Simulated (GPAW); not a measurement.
**Optical spectrum of PbF2 (Fluorocronite), level by level**

Settings are changed, step by step, from a base run on PbF2 (Fluorocronite). The cell comes from an older database entry, whose edges can differ from later determinations, mostly by under a per cent.

Calculated with GPAW 26.7.0; DFT, PBE, plane-wave PAW (GPAW data sets), scalar-relativistic, RPA, optical limit.

The database entry behind the starting cell differs from later determinations by our own check (0.1 to 0.3 % short, probably kX units), so it need not match the best structure at ambient conditions.

**1. The structure**

The structure is cubic, space group Fm-3m (No. 225). The conventional cell has a = 5.927 Å, b = 5.927 Å, c = 5.927 Å, α = 90.00°, β = 90.00°, γ = 90.00°. Pb has 8 F at 2.57 Å nearest. Nearest to F lie 4 Pb at 2.57 Å. Farther neighbours and most contacts between anions are not listed.

**2. Ground state**

First the ground state: is it a metal or has it a gap?

This step: DFT, PBE, plane-wave PAW (GPAW data sets), scalar-relativistic, ground state (GPAW 26.7.0).

Input file gs.py:

```python
from ase import Atoms
from ase.dft.bandgap import bandgap
from gpaw import GPAW, PW, FermiDirac

atoms = Atoms(['Pb', 'F', 'F'],
              cell=[[0.000000000000, 2.963660000000, 2.963660000000],
                    [2.963660000000, 0.000000000000, 2.963660000000],
                    [2.963660000000, 2.963660000000, 0.000000000000]],
              scaled_positions=[[0.000000000000, 0.000000000000, 0.000000000000],
                                [0.750000000000, 0.750000000000, 0.750000000000],
                                [0.250000000000, 0.250000000000, 0.250000000000]],
              pbc=[True, True, True])
atoms.calc = GPAW(mode=PW(500), xc='PBE', kpts={'size': (7, 7, 7), 'gamma': True},
                  occupations=FermiDirac(0.05), maxiter=150, txt='gs.txt')
print('energy (eV)', atoms.get_potential_energy())
print('Fermi level (eV)', atoms.calc.get_fermi_level())
print('valence electrons', atoms.calc.get_number_of_electrons())
print('gap (eV)', bandgap(atoms.calc, output=None)[0])
print('direct gap (eV)', bandgap(atoms.calc, direct=True, output=None)[0])
atoms.calc.write('gs.gpw')
```

The run is started by

```
> OMP_NUM_THREADS=1 python gs.py
```

Numbers of over 12 decimals in the logs are rounded to 6 here.

What it wrote:

```text
__  _  _
 | _ |_)|_||  |
 |__||  | ||/\| - 26.7.0

Versions:
  Python: 3.12.14
  ASE:    3.29.0
  Numpy:  2.5.5
  Scipy:  1.18.1
  Libxc:  7.0.0

Input parameters:
  mode=PW(ecut=500.0),
  kpts=MonkhorstPack(size=(7, 7, 7), gamma=True),
  maxiter=150,
  occupations=Occupations(name='fermi-dirac', width=0.05, fixmagmom=False),
  xc=XC(name='PBE')

Diagonalizing LCAO Hamiltonian
Converting LCAO to pw mode

[...]
|         15 |         9.267 |     0.000 |
|         16 |         9.267 |     0.000 |

Gap: 4.391 eV
Transition (v -> c):
  (s=0, k=9, n=13, [0.43, 0.29, -0.29]) -> (s=0, k=16, n=14, [0.43, 0.43, 0.00])
Direct/indirect transitions are different
Direct gap: 4.605 eV
Transition at: (s=0, k=16, n=13, [0.43, 0.43, 0.00])

--- standard output ---
energy (eV) -14.211122
Fermi level (eV) 4.210233
valence electrons 28.0
gap (eV) 4.391412
direct gap (eV) 4.605151
[key lines of the parts left out:]
Converged in 9 steps
Free energy:     -14.211122
dipole moment: (-25.054379, -25.054379, -25.054379)  # |e|*Ang
```

It took 12 s on 1 thread of Arm Neoverse V1, shared host; peak memory 0.15 GiB.

Numbers from this step:

| Item | Value |
| --- | --- |
| energy | -14.21 eV |
| Fermi energy | 4.210 eV |
| gap on the k-mesh | 4.391 eV |
| direct gap on the mesh | 4.605 eV |
| electrons | 28 |

There is a gap, 4.39 eV on this mesh (points off the mesh can give less), so no carriers' term is needed.

**3. Bands for the response**

The response needs many more empty bands than the density does.

This step: DFT, PBE, plane-wave PAW (GPAW data sets), scalar-relativistic, bands at fixed density (GPAW 26.7.0).

Input file nscf.py:

```python
from ase.dft.bandgap import bandgap
from gpaw import GPAW, FermiDirac

calc = GPAW('gs.gpw').fixed_density(kpts={'size': (9, 9, 9), 'gamma': True}, nbands=47, convergence={'bands': 41},
                                    occupations=FermiDirac(0.001), txt='nscf.txt')
print('gap (eV)', bandgap(calc, output=None)[0])
print('direct gap (eV)', bandgap(calc, direct=True, output=None)[0])
print('top band over the Fermi level (eV)', min(calc.get_eigenvalues(kpt=k)[40] for k in range(len(calc.get_ibz_k_points()))) - calc.get_fermi_level())
calc.write('full.gpw', mode='all')
```

The run is started by

```
> OMP_NUM_THREADS=1 python nscf.py
```

What it wrote:

```text
Diagonalizing LCAO Hamiltonian
Converting LCAO to pw mode
convergence criteria:
- Maximum integral of absolute [eigenst]ate change: 4e-08 eV^2 / valence electron
maximum number of iterations: 150

SCF iterations
|iter     |      energy | eigst |  dens |
|iter:   1||             | +3.48 |       |
|iter:   2||             | +2.17 |       |
|iter:   3||             | +1.29 |       |
[...]
|iter:  16||             | -6.71 |       |
|iter:  17||             | -7.07 |       |
|iter:  18||             | -7.47c|       |
SCF steps: 18
  __  _  _
 | _ |_)|_||  |
 |__||  | ||/\| - 26.7.0

Versions:
  Python: 3.12.14
  ASE:    3.29.0
  Numpy:  2.5.5
  Scipy:  1.18.1
  Libxc:  7.0.0

Input parameters:
  mode=PW(ecut=500.0),
  convergence={'bands': 41},
  gpts=array([24, 24, 24]),
  kpts=MonkhorstPack(size=(9, 9, 9), gamma=True),
  maxiter=150,
  nbands=47,
  occupations=Occupations(name='fermi-dirac', width=0.001, fixmagmom=False),
  parallel={},
  xc=XC(name='PBE')

--- standard output ---
gap (eV) 4.381144
direct gap (eV) 4.558854
top band over the Fermi level (eV) 32.618457
```

It took 78 s on 1 thread; peak memory 0.2 GiB.

Numbers from this step:

- gap on the k-mesh: 4.381 eV
- direct gap on the mesh: 4.559 eV

**4. Dielectric function, RPA**

Transitions between filled and empty bands, summed over the zone, give the optical response, so mesh, band count and broadening shape it.

The induced potential is part of this response.

This step: DFT, PBE, plane-wave PAW (GPAW data sets), scalar-relativistic, RPA, optical limit (GPAW 26.7.0).

Input file df.py:

```python
from gpaw.response.df import DielectricFunction

df = DielectricFunction('full.gpw', frequencies={'type': 'nonlinear', 'domega0': 0.03, 'omega2': 8},
                        ecut=60,
                        eta=0.1,
                        nbands=41,
                        txt='df.txt')
for direction in ['x']:
    df.get_dielectric_function(xc='RPA', direction=direction, filename=f'df_{direction}.csv')
```

The run is started by

```
> OMP_NUM_THREADS=1 python df.py
```

What it wrote:

```text
Using integrator: PointIntegrator
NonLinearFrequencyDescriptor(from 0.000 to 61.014 eV, 490 points)
Nonperiodic BCs:  [False False False]
Using integrator: PointIntegrator
NonLinearFrequencyDescriptor(from 0.000 to 61.014 eV, 490 points)
Nonperiodic BCs:  [False False False]

Calculating chi0 body with:
    Ground state adapter containing:
    Number of spins: 1
    Number of kpoints: 729
    Number of irreducible kpoints: 35
    Number of completely occupied states: 14
    Number of partially occupied states: 14

    Linear response parametrization:
    q_c: [0.0, 0.0, 0.0]
[...]
Calculating chi0 optical extensions with:
    Ground state adapter containing:
    Number of spins: 1
    Number of kpoints: 729
    Number of irreducible kpoints: 35
    Number of completely occupied states: 14
    Number of partially occupied states: 14

    Linear response parametrization:
    Number of frequency points: 490
    Planewave cutoff: 60.0
    Number of bands: 41
    Number of planewaves: 59
    Broadening (eta): 0.1
Integrating chi0 head and wings.

Symmetries of q_c:
    Direct symmetries (Uq -> q): 48
    Indirect symmetries (TUq -> q): 0
In total 48 allowed symmetries.

35 groups of equivalent kpoints. 95.198903% reduction.

Integral kind: spectral function wings
```

The job ended after 13 s (1 thread; peak memory 0.3 GiB).

This step gave:

| Item | Value |
| --- | --- |
| electronic dielectric constant ε∞, mean over x, y and z (by symmetry where fewer were run) | 3.169 |
| main peak of Im epsilon, first axis | 8.036 eV |
| centre of weight of the strongest loss peak in the window | 11.58 eV |

The Im ε, E ∥ x has structure finer than the step of the table below, so its rows give means over 1 eV, whole bins alone (the curve runs from 0 to 21.9 eV). Peaks (eV: height): 5.7: 4.06, 6.3: 3.53, 6.9: 4.72, 8.0: 6.54, 9.4: 4.06, 14.4: 2.01, 19.7: 1.38.

Values under the direct gap are tails of Lorentzian lines. Table of Im ε, E ∥ x by photon energy; means over each step:

```
photon energy (eV)  Im ε, E ∥ x
                 1      0.00765
                 2       0.0180
                 3       0.0376
                 4        0.117
                 5         1.74
                 6         2.97
                 7         3.74
                 8         4.33
                 9         2.47
                10         2.27
                11         1.17
                12        0.602
                13        0.736
                14         1.01
                15        0.573
                16        0.612
                17         1.15
                18         1.14
                19         1.22
                20         1.04
                21        0.613
```

**5. ALDA kernel**

ALDA on top of RPA lets exchange and correlation respond too.

This step: DFT, PBE, plane-wave PAW (GPAW data sets), scalar-relativistic, linear-response TDDFT with the ALDA kernel, optical limit (GPAW 26.7.0).

df.py, as its differences from that of step 4:

```diff
@@ -8,2 +8,2 @@
 for direction in ['x']:
-    df.get_dielectric_function(xc='RPA', direction=direction, filename=f'df_{direction}.csv')
+    df.get_dielectric_function(xc='ALDA', direction=direction, filename=f'df_{direction}.csv')
```

The run is started by

```
> OMP_NUM_THREADS=1 python df.py
```

What it wrote:

```text
Using integrator: PointIntegrator
NonLinearFrequencyDescriptor(from 0.000 to 61.014 eV, 490 points)
Nonperiodic BCs:  [False False False]
Using integrator: PointIntegrator
NonLinearFrequencyDescriptor(from 0.000 to 61.014 eV, 490 points)
Nonperiodic BCs:  [False False False]

Calculating chi0 body with:
    Ground state adapter containing:
    Number of spins: 1
    Number of kpoints: 729
    Number of irreducible kpoints: 35
    Number of completely occupied states: 14
    Number of partially occupied states: 14

    Linear response parametrization:
    q_c: [0.0, 0.0, 0.0]
[...]
Calculating chi0 optical extensions with:
    Ground state adapter containing:
    Number of spins: 1
    Number of kpoints: 729
    Number of irreducible kpoints: 35
    Number of completely occupied states: 14
    Number of partially occupied states: 14

    Linear response parametrization:
    Number of frequency points: 490
    Planewave cutoff: 60.0
    Number of bands: 41
    Number of planewaves: 59
    Broadening (eta): 0.1
Integrating chi0 head and wings.

Symmetries of q_c:
    Direct symmetries (Uq -> q): 48
    Indirect symmetries (TUq -> q): 0
In total 48 allowed symmetries.

35 groups of equivalent kpoints. 95.198903% reduction.

Integral kind: spectral function wings
```

Run time: 20 s. Hardware: 1 thread; peak memory 0.78 GiB.

Numbers from this step:

```
electronic dielectric constant ε∞, mean over x, y and z (by symmetry where fewer were run) : 3.254
main peak of Im epsilon, first axis                                                        : 8.011 eV
centre of weight of the strongest loss peak in the window                                  : 14.63 eV
```

The Im ε has structure finer than the step of the table below, so its rows give means over 0.5 eV, whole bins alone (the curve runs from 0 to 21.9 eV). Peaks (eV: height): base run 5.66: 4.06, 6.33: 3.53, 6.93: 4.72, 8.03: 6.54, 9.42: 4.06, 14.40: 2.01, 19.69: 1.38; ALDA kernel 5.37: 4.32, 6.33: 3.66, 6.93: 4.93, 8.03: 6.57, 9.42: 4.16, 14.31: 1.84, 19.69: 1.42.

The runs together. The Im ε by photon energy; means over each step:

```
photon energy (eV)  base run  ALDA kernel
               0.5   0.00365      0.00386
               1.0   0.00758      0.00801
               1.5    0.0121       0.0128
               2.0    0.0178       0.0188
               2.5    0.0254       0.0269
               3.0    0.0367       0.0391
               3.5    0.0560       0.0600
               4.0    0.0993        0.108
               4.5     0.350        0.394
               5.0      1.44         1.64
               5.5      3.70         3.99
               6.0      2.53         2.60
               6.5      2.92         3.06
               7.0      4.30         4.47
               7.5      3.40         3.55
               8.0      5.37         5.50
               8.5      2.75         2.72
               9.0      2.02         2.11
               9.5      3.57         3.57
              10.0      1.96         1.88
              10.5      1.43         1.40
              11.0      1.24         1.34
              11.5     0.873        0.961
              12.0     0.609        0.660
              12.5     0.517        0.601
              13.0     0.755        0.923
              13.5     0.774        0.921
              14.0     0.860         1.20
              14.5      1.29         1.04
              15.0     0.465        0.418
              15.5     0.357        0.369
              16.0     0.582        0.636
              16.5     0.992         1.10
              17.0      1.15         1.27
              17.5      1.25         1.34
              18.0      1.08         1.14
              18.5      1.13         1.19
              19.0      1.23         1.28
              19.5      1.32         1.34
              20.0      1.09         1.06
              20.5     0.634        0.621
              21.0     0.600        0.616
              21.5     0.715        0.790
```

ε∞ goes from 3.17 to 3.25, the main peak goes from 8.04 to 8.01 eV and the centre of weight of the strongest loss peak goes from 11.6 to 14.6 eV, at about the same cost with the bands' step included (this step alone took 20 s, against 13 s).

**6. Summary of results**

* electronic dielectric constant ε∞, mean over x, y and z (by symmetry where fewer were run) (RPA): 3.17
* main peak of Im epsilon, first axis: 8.04 eV
* centre of weight of the strongest loss peak in the window, first axis: 11.6 eV

**Reading.** ε∞ moves in “ALDA kernel” (+3 %). On the mesh the gap is 4.38 eV and the least direct gap 4.56 eV, so on this mesh the band edges lie at different points. In the base spectrum excitons and phonon-assisted transitions are missing; PBE gaps are as a rule too small, which pulls the onset down and ε∞ up, while the missing spin-orbit coupling works the other way with such heavy atoms. Spin-orbit coupling is left out although heavy atoms are present. The sum runs over mesh points, so small or evenly spaced maxima can still be ripples of the mesh. In this version of GPAW the matrix elements of the optical limit are incomplete, which can lower ε − 1 by up to a tenth where first-row anions or d states rule, and shift it by more in d metals.

[Machine, clock and banner lines and Python warnings are left out of the logs.]

[Logs are printed without paths, hosts, clocks, repeated set-up lines and the standing remarks that a program may print on its own settings, such as how far it seeks lower states.]

[Hosts, paths, dates, database ids (printed as entryN), source tags and the programs' standing remarks are cut or masked in the printed files.]
